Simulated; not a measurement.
## Cost against accuracy in the optics of TiSeS (model structure)

How far do the settings move the optical read-outs of TiSeS (model structure)? The cell was made here by substitution or stacking, whether or not such a phase is known.

Calculated with an electronic-structure code; DFT, PBE, plane-wave PAW, default files, scalar-relativistic, independent-particle optical response without local fields.

### 1. Set-up

The cell holds 3 atoms: 1 Se, 1 Ti and 1 S. Its edges and angles: a = 3.536 Å, b = 3.536 Å, c = 29.703 Å, α = 90.0°, β = 90.0°, γ = 120.0°. The S of the upper face replaced by Se in a single layer of TiS2. Vacuum lies along c. The height across the vacuum is the one that the program set for its solve, not the one typed.

### 2. Relaxation

The structure was built or cut out here, so it is relaxed before any spectrum is computed.

This step: DFT, PBE, plane-wave PAW, default files, scalar-relativistic, relaxation.

input.yaml reads:

```yaml
crystal:
  lattice:
    - [3.53649189, 0.0, 0.0]
    - [-1.76824595, 3.06269182, 0.0]
    - [0.0, 0.0, 18.8475]
  atoms:
    - { symbol: Se, position: [0.66666667, 0.33333333, 0.57829673] }
    - { symbol: Ti, position: [0.0, 0.0, 0.5] }
    - { symbol: S, position: [0.33333333, 0.66666667, 0.42170327] }
  periodic: [true, true, false]
kpoints:
  mp_grid: { grid: [9, 9, 1] }
scf:
  occupations: { method: fermi_dirac, width: 0.05 }
hamiltonian:
  xc: pbe
  pseudopotentials: { kind: paw }
output:
  forces: true
  stress: true
relax:
  f_tol: 0.02
  max_steps: 50
  cell: {}
```

On the command line:

```bash
$ dft run input.yaml --threads 4 --pin off --max-ram 8192MiB --backend cpu --events-out ev --progress --plain --runs-dir out
```

Numbers of over 12 decimals in the logs are rounded to 6 here.

The log of the run:

```text
[...]
F+E_penalty+E_count = -8874.46947913 eV   max|allowed force component| = 5.758e-4 eV/Å   (the final SCF, on the basis selected at the relaxed cell)
  cell:  # Å, volume = 310.3698 Å³
    - [3.473568, 2.8353882124820482e-9, 0]
    - [-1.736784, 3.008198, 0]
    - [0, 0, 29.702790]
  atoms:
    - { symbol: Se, position: [0.666667, 0.333333, 0.368824] }
    - { symbol: Ti, position: [-1.585065486672836e-18, -1.5545721647881582e-19, 0.314035] }
    - { symbol: S, position: [0.333333, 0.666667, 0.268945] }
[key lines of the parts left out:]
SCF converged after 7 iterations
Free energy (F): -8874.469479 eV
Fermi energy:    -5.455744 eV
P = ½ c Tr σ = 0.0067 N/m
```

Run time: 4.2 s. Hardware: 4 threads of AMD EPYC 9R45, shared host; peak memory 0.7 GiB; 15 s of CPU time.

With the open boundary the program solves in a cell lengthened to 29.7 Å along the normal; volumes below are of that cell.

Relaxation path:

```csv
step,energy less that of the first step (eV),largest force component (eV/Å),volume (Å³)
1,0.0000,1.7636,321.72
2,-0.1512,0.1606,313.79
3,-0.1542,0.0758,310.43
4,-0.1544,0.0234,310.27
5,-0.1545,0.0006,310.37
6*,-0.1543,0.0006,310.37
```

Relaxation steps marked * repeat the geometry before them on a plane-wave basis chosen anew for their cell, so energy and pressure can jump there.

The run keeps the 6 symmetry operations that it works with, so distortions that break them were not tested.

```csv
cell as run,before,after,change
a (Å),3.536,3.474,-1.8 %
b (Å),3.536,3.474,-1.8 %
```

The atoms that moved most (Å, along periodic axes as changes of fractional coordinates times the final cell, across vacuum about the mean position):

```
atom     dx     dy      dz  length
 Ti2  0.000  0.000  -0.096   0.096
 Se1  0.000  0.000   0.056   0.056
  S3  0.000  0.000   0.040   0.040
```

The relaxed structure:

```xyz
3
Lattice="3.4736 0.0000 0.0000 -1.7368 3.0082 0.0000 0.0000 0.0000 29.7028" Properties=species:S:1:pos:R:3
Se    1.7368    1.0027   10.9551
Ti    0.0000    0.0000    9.3277
S     0.0000    2.0055    7.9884
```

The relaxation ends with a largest force component of 5.8e-4 eV/Å.

### 3. Spectrum

The spectrum is a sum over vertical transitions between filled and empty bands at the fixed density, so many empty bands are needed.

This step: DFT, PBE, plane-wave PAW, default files, scalar-relativistic, independent-particle optical response without local fields.

input.yaml reads:

```yaml
crystal:
  lattice:
    - [3.4735680041, 2.8e-09, 0.0]
    - [-1.7367840045, 3.0081981319, 0.0]
    - [0.0, 0.0, 29.7027904747]
  atoms:
    - { symbol: Se, position: [0.6666666667, 0.3333333333, 0.368824239] }
    - { symbol: Ti, position: [0.0, 0.0, 0.3140351722] }
    - { symbol: S, position: [0.3333333333, 0.6666666667, 0.2689451011] }
  periodic: [true, true, false]
kpoints:
  mp_grid: { grid: [12, 12, 1] }
scf:
  occupations: { method: fermi_dirac, width: 0.05 }
hamiltonian:
  xc: pbe
  pseudopotentials: { kind: paw }
output:
  optics:
    e_range: [0, 10]
    de: 0.05
    sigma: 0.1
    drude_damping: 0.03
    nscf_kmesh: { grid: [21, 21, 1] }
    bands: { spectra_wanted_up_to: 10 }
```

The log of the run:

```text
[...]
Crystal: 3 atoms, lattice volume = 310.370 Å³
Basis set: ecut = 420 eV, 6045 PW (Γ)
Bands: 21, of which v1, the nominal top of the filled ones, is band 17 counted from 1 (16 counted from 0)
[...]
k-points: 19 of 144 (time reversal used)
[...]
SCF 1 converged in 12 iterations: F = -8874.468079 eV  dr2 = 3.82e-12
[...]
SCF converged after 12 iterations
Free energy (F): -8874.468079 eV
[...]
Fermi energy:    -5.465178 eV
[...]
(head of the table of spectra)
# intraband_term = drude
# n_periodic_directions = 2
# eps1_interband_at_0(xx yy zz xy xz yz) = 14.870688 14.870688 2.580876 0.000000 0.000000 0.000000
# eps1_interband_at_0_completed(xx yy zz) = 14.883876 14.883876 2.594119
# k_sum = mesh_cells
# eps2_relative_error = 0.0013
# drude_weight_relative_error = 0.0066
# eps1_interband_at_0_relative_error = 0.0037
# f_sum_interband_n_eff(xx yy zz) = 17.349513 17.349513 17.594509
# f_sum_interband_n_eff_momentum_only(xx yy zz) = 17.014170 17.014170 17.288004
# fermi_ev = -5.438212
# fermi_mp_grid = 21 21 1
# fermi_mp_shift = 0 0 0
# occupation_method = fermi_dirac
# smearing_width_ev = 5e-2
# drude_damping_ev = 3e-2
# drude_plasma_energy_squared_ev2(xx yy zz xy xz yz) = 1.071732 1.071732 0.000000 0.000000 0.000000 0.000000
# drude_plasma_energy_ev(xx yy zz) = 1.035245 1.035245 0.000000
# f_sum_intraband_n_eff(xx yy zz) = 0.241241 0.241241 0.000000
# f_sum_n_eff(xx yy zz) = 17.590754 17.590754 17.594509 of n_electrons = 34.000000
```

It took 25 s on 4 threads; peak memory 1.9 GiB.

Read-outs, printed or worked out from the files:

* strongest absorbance peak: 1.275 eV
* peak absorbance: 18.54 %
* bands summed: 51
* spectra valid up to: 15.70 eV
* program's estimate of the k-sum error in Im epsilon: 0.13 %
* electrons in the f-sum: 17.59

The absorbance of the free sheet, E ∥ x or y has structure finer than the step of the table below, so its rows give means over 0.25 eV, whole bins alone (the curve runs from 0.3 to 10 eV). Peaks (eV: height): 1.300: 18.2, 3.850: 16.4, 5.500: 10.9, 7.650: 8.46.

Table of absorbance of the free sheet, E ∥ x or y by photon energy; means over each step:

photon energy (eV), absorbance of the free sheet, E ∥ x or y (%) and a bar:
```
     0.50        1.4 
     0.75        4.1 ######
     1.00        6.4 ###########
     1.25       15.5 ##############################
     1.50        9.1 ################
     1.75        4.6 #######
     2.00        3.6 #####
     2.25        4.1 ######
     2.50        6.2 ##########
     2.75        6.2 ##########
     3.00        5.9 #########
     3.25        7.5 #############
     3.50        8.3 ###############
     3.75       13.0 #########################
     4.00       13.6 ##########################
     4.25       13.0 #########################
     4.50       13.0 #########################
     4.75       12.5 ########################
     5.00        9.4 #################
     5.25        6.8 ############
     5.50        9.6 #################
     5.75        6.7 ###########
     6.00        5.5 #########
     6.25        4.4 ######
     6.50        4.3 ######
     6.75        2.8 ###
     7.00        3.3 ####
     7.25        4.4 ######
     7.50        6.8 ###########
     7.75        7.4 #############
     8.00        5.9 ##########
     8.25        6.1 ##########
     8.50        7.6 #############
     8.75       10.9 ####################
     9.00       10.8 ####################
     9.25       11.1 #####################
     9.50       11.3 #####################
     9.75       11.4 #####################
```

### 4. Functional LDA

The cell stays as it is, so only the potential changes with the functional.

This step: DFT, LDA, plane-wave PAW, default files, scalar-relativistic, independent-particle optical response without local fields.

input.yaml: that of step 3 with these lines changed.

```diff
@@ -15,3 +15,3 @@
 hamiltonian:
-  xc: pbe
+  xc: lda
   pseudopotentials: { kind: paw }
```

The log of the run:

```text
[...]
Crystal: 3 atoms, lattice volume = 310.370 Å³
Basis set: ecut = 420 eV, 6045 PW (Γ)
Bands: 21, of which v1, the nominal top of the filled ones, is band 17 counted from 1 (16 counted from 0)
[...]
k-points: 19 of 144 (time reversal used)
[...]
SCF 1 converged in 11 iterations: F = -8706.659215 eV  dr2 = 9.67e-12
[...]
SCF converged after 11 iterations
Free energy (F): -8706.659215 eV
[...]
Fermi energy:    -5.734776 eV
[...]
(head of the table of spectra)
# intraband_term = drude
# n_periodic_directions = 2
[...]
# eps1_interband_at_0_completed(xx yy zz) = 15.459530 15.459530 2.632868
# k_sum = mesh_cells
# eps2_relative_error = 0.0014
# drude_weight_relative_error = 0.0062
# eps1_interband_at_0_relative_error = 0.0037
# f_sum_interband_n_eff(xx yy zz) = 17.301131 17.301131 17.576930
# f_sum_interband_n_eff_momentum_only(xx yy zz) = 17.049394 17.049394 17.361394
# fermi_ev = -5.704618
# fermi_mp_grid = 21 21 1
# fermi_mp_shift = 0 0 0
# occupation_method = fermi_dirac
# smearing_width_ev = 5e-2
# drude_damping_ev = 3e-2
[...]
# drude_plasma_energy_ev(xx yy zz) = 1.099090 1.099090 0.000000
# f_sum_intraband_n_eff(xx yy zz) = 0.271914 0.271914 0.000000
# f_sum_n_eff(xx yy zz) = 17.573044 17.573044 17.576930 of n_electrons = 34.000000
```

It took 26 s on 4 threads; peak memory 1.9 GiB; 1.7 min of CPU time.

This step gave:

* strongest absorbance peak: 1.216 eV
* peak absorbance: 18.72 %
* spectra valid up to: 15.96 eV
* program's estimate of the k-sum error in Im epsilon: 0.14 %
* electrons in the f-sum: 17.57

The absorbance of the free sheet has structure finer than the step of the table below, so its rows give means over 0.25 eV, whole bins alone (the curve runs from 0.3 to 10 eV). Peaks (eV: height): base run 1.300: 18.2, 3.850: 16.4, 5.500: 10.9, 7.650: 8.46; functional LDA 1.200: 18.6, 3.850: 16.0, 5.450: 10.8, 7.650: 9.44.

The runs together. Table of absorbance of the free sheet by photon energy; means over each step:

```
photon energy (eV)  base run (%)  functional LDA (%)
              0.50          1.40                1.45
              0.75          4.14                4.46
              1.00          6.38                8.16
              1.25          15.5                15.8
              1.50          9.06                7.57
              1.75          4.61                4.28
              2.00          3.57                3.69
              2.25          4.10                4.60
              2.50          6.24                6.88
              2.75          6.19                6.28
              3.00          5.86                6.07
              3.25          7.52                8.07
              3.50          8.30                8.09
              3.75          13.0                13.0
              4.00          13.6                13.7
              4.25          13.0                13.0
              4.50          13.0                13.0
              4.75          12.5                12.1
              5.00          9.37                8.98
              5.25          6.82                7.27
              5.50          9.61                9.73
              5.75          6.71                6.54
              6.00          5.53                5.48
              6.25          4.44                4.47
              6.50          4.25                4.36
              6.75          2.85                2.92
              7.00          3.25                3.92
              7.25          4.37                4.54
              7.50          6.76                7.01
              7.75          7.40                8.16
              8.00          5.92                6.25
              8.25          6.10                5.95
              8.50          7.59                9.10
              8.75          10.9                11.1
              9.00          10.8                11.2
              9.25          11.1                11.2
              9.50          11.3                10.7
              9.75          11.4                11.7
```

The strongest peak goes from 1.28 to 1.22 eV, at about the same cost.

### 5. A changed input

In this try the input is made faulty on purpose, to show what that does.

This step: DFT, PBE, plane-wave PAW, default files, scalar-relativistic, independent-particle optical response without local fields.

input.yaml: that of step 4 with these lines changed.

```diff
@@ -14,4 +14,6 @@
   occupations: { method: fermi_dirac, width: 0.05 }
+  max_iter: 2
+  convergence: { accept_max_iter: true }
 hamiltonian:
-  xc: lda
+  xc: pbe
   pseudopotentials: { kind: paw }
```

The log of the run:

```text
Warning: scf.convergence.dr2_threshold = 1e-7 eV is looser than 1e-11 eV, the default for `output.optics` on PAW and all-electron files, and scf.convergence.accept_max_iter lets an SCF close with it unmet: empty levels that such a close leaves unsettled move lines of the spectra; remove scf.convergence.accept_max_iter, and set scf.convergence.dr2_threshold to the tightest value that every SCF of the run reaches
settings of this run that can trade accuracy for cost: scf.convergence.accept_max_iter: true. Do not mix this run's numbers with those of runs without the same settings; the input reference describes each key
Engine: dft, x86_64-unknown-linux-gnu
Pseudopotentials: kind: paw
Pseudopotential: Se, paw, valence charge 16, recommended cutoff 420 eV (normal), Se.paw
Pseudopotential: Ti, paw, valence charge 12, recommended cutoff 420 eV (normal), Ti.paw
Pseudopotential: S, paw, valence charge 6, recommended cutoff 420 eV (normal), S.paw
Functional definition: PBE
  parameter kappa = 0.804
  parameter beta = 0.066725
  exchange = pbe_x(kappa = kappa, mu = beta*pi^2/3)
  correlation = pbe_c(beta = beta)
Crystal: 3 atoms, lattice volume = 310.370 Å³
Basis set: ecut = 420 eV, 6045 PW (Γ)
Bands: 21, of which v1, the nominal top of the filled ones, is band 17 counted from 1 (16 counted from 0)
Symmetry: 6 space group operations
Space group: P3m1 (ITA 156), of the structure as read, at distance tolerance 6.8e-5 Å
k-points: 19 of 144 (time reversal used)
Non-local potential: Se, projectors of the file, l = 0: 2, l = 1: 2, l = 2: 3, l = 3: 1
Non-local potential: Ti, projectors of the file, l = 0: 3, l = 1: 2, l = 2: 3, l = 3: 1
Non-local potential: S, projectors of the file, l = 0: 2, l = 1: 2, l = 2: 2
PAW form: soft (Blöchl's): semilocal exchange-correlation on the pseudo side does not see the compensation charge
PAW one-centre angular grid: Se, 590 points (default); XC on 64 Gauss nodes
PAW one-centre angular grid: Ti, 590 points (default); XC on 64 Gauss nodes
PAW one-centre angular grid: S, 110 points (default); XC on 64 Gauss nodes
Initial density: superposition of atomic densities (neutral atoms: chi_scale 0, normalization atom), corrected by the library's trained network
Initial wavefunctions: pseudopotential atomic-orbital guess
Functional: x = pbe(κ = 0.804, μ = 0.219515), c = pbe(β = 0.066725)
SCF iter   1: F=—  HF=-8874.476832 eV  |F-HF|=—  |Δ(HF+E_count)|=         —  Δρ=1.85e-3  dr2=1.20e-1  ethr=1.77e-3  ⟨swp⟩=7.8  Hψ=5672  notcnv=0
preconditioner: auto → LDOS  [insulator: Δε(μ)=0.231 eV  Ē_g=6.834 eV  σ=0.050 eV  W_gap=0.68  n_scr=16 (ndim 8)  ℏωp=8.4 eV  f_vac=0.773  D(μ)=0.50/eV (n_scr^D=4)  ε∞_Penn≈2.5  β→1.0]
SCF iter   2: F=-8872.854191 eV  HF=-8874.603338 eV  |F-HF|=1.75e0  |Δ(HF+E_count)|=   1.27e-1  Δρ=8.69e-3  dr2=1.80e0  ethr=3.52e-4  ⟨swp⟩=7.6  Hψ=3362  notcnv=0
stopped at the declared iteration budget: scf.max_iter = 2 spent with dr2 = 1.8e0 eV against the standard gate 1.0e-7 eV (scf.convergence.accept_max_iter; the run is reported unconverged — every observable carries the unconverged density's error)
SCF 1 stopped at its iteration budget after 2 iterations (unconverged): F = -8872.854191 eV  dr2 = 1.80e0
  greatest PAW one-centre occupation: 1.000 electrons in one spin orbital (limit 2), on the Se atom at site 0 (counted from 0), in its partial waves of l = 2
NSCF: frozen V_eff on 48 k-points
WARN: output.optics: on 6 of the rows wanted, those up to 10.000 eV, the energy-loss function is not bounded in the bands left out, and is left empty along some axis. In full: what the bands over the 51 summed would add to eps1, eps2 and the energy-loss function is held between a lower and an upper bound (7 Lanczos steps). eps1, eps2 and their loss function (loss_summed_bands) are given on every row as the summed ban [...]
SCF stopped at the declared iteration budget after 2 iterations (unconverged)
Free energy (F): -8872.854191 eV
Harris-Foulkes:  -8874.603338 eV  (|F-HF|=1.75e0)
Internal energy: -8872.845802 eV  (E = F + TS)
E sigma→0 (E₀):  -8872.849996 eV
Entropy (-TS):   -0.008389 eV (-2.796 meV/atom)
Fermi energy:    -5.703596 eV
--- Per-component energies (eV) ---
  E_band       = -1059.693236
  E_kinetic    = 498.387812
  E_local      = -63624.044807  (includes V_loc(G=0)·N_el)
  E_nonlocal   = -554.039998
  E_hartree    = 31444.322597
  E_xc         = -298.189371
  E_vxc        = -306.794444  (∫ρ·V_xc dr)
  E_paw        = -3564.046079  (= ΣΔE_a)
  E_vpaw       = 39.518021  (= ΣTr[D̂ρ^β])
  E_aug_tail   = -0.000481  (compensation charges beyond the density's cutoff)
  E_ewald      = 27224.764526
  E_smearing   = -0.008389  (= −TS)
  E_closure    = -0.000000  (closes the sum)
  Σ components = -8872.854191   (vs F -8872.854191, Δ=0.00e0)
--- Band table (eV; the first three rows and the last of 19) ---
  k-point 0: bands = [... 13 lower, -8.5177, -6.9743, -5.3513, -5.3513, -5.1057, -5.1057, -4.7521, -2.0894]
  k-point 1: bands = [... 13 lower, -8.5037, -6.8285, -5.9693, -5.7322, -5.1123, -4.7390, -4.4844, -2.4611]
  k-point 2: bands = [... 13 lower, -8.4777, -7.1865, -6.4467, -6.1333, -5.2287, -4.3994, -4.2440, -2.9757]
  k-point 18: bands = [... 13 lower, -9.3709, -8.2427, -8.1399, -7.6351, -4.6837, -4.3442, -4.1967, -2.8310]
  the weakly bound empty levels are not read free of the cell's end (unsolved_band_table)
settings of this run that can trade accuracy for cost: scf.convergence.accept_max_iter: true. Do not mix this run's numbers with those of runs without the same settings; the input reference describes each key
```

Run time: 23 s. Hardware: 4 threads; peak memory 1.9 GiB.

No converged result was reached; the numbers in the log don't describe the system.

The fault put into the input: a ground state stopped after two or three iterations (scf.convergence = {"accept_max_iter": true}).

The base run's input doesn't have this fault.

(Part 1 of 2 ends here.)

[Logs are printed without paths, hosts, clocks, repeated set-up lines and the standing remarks that a program may print on its own settings, such as how far it seeks lower states.]

[Hosts, paths, dates, database ids (printed as entryN), source tags and the programs' standing remarks are cut or masked in the printed files.]
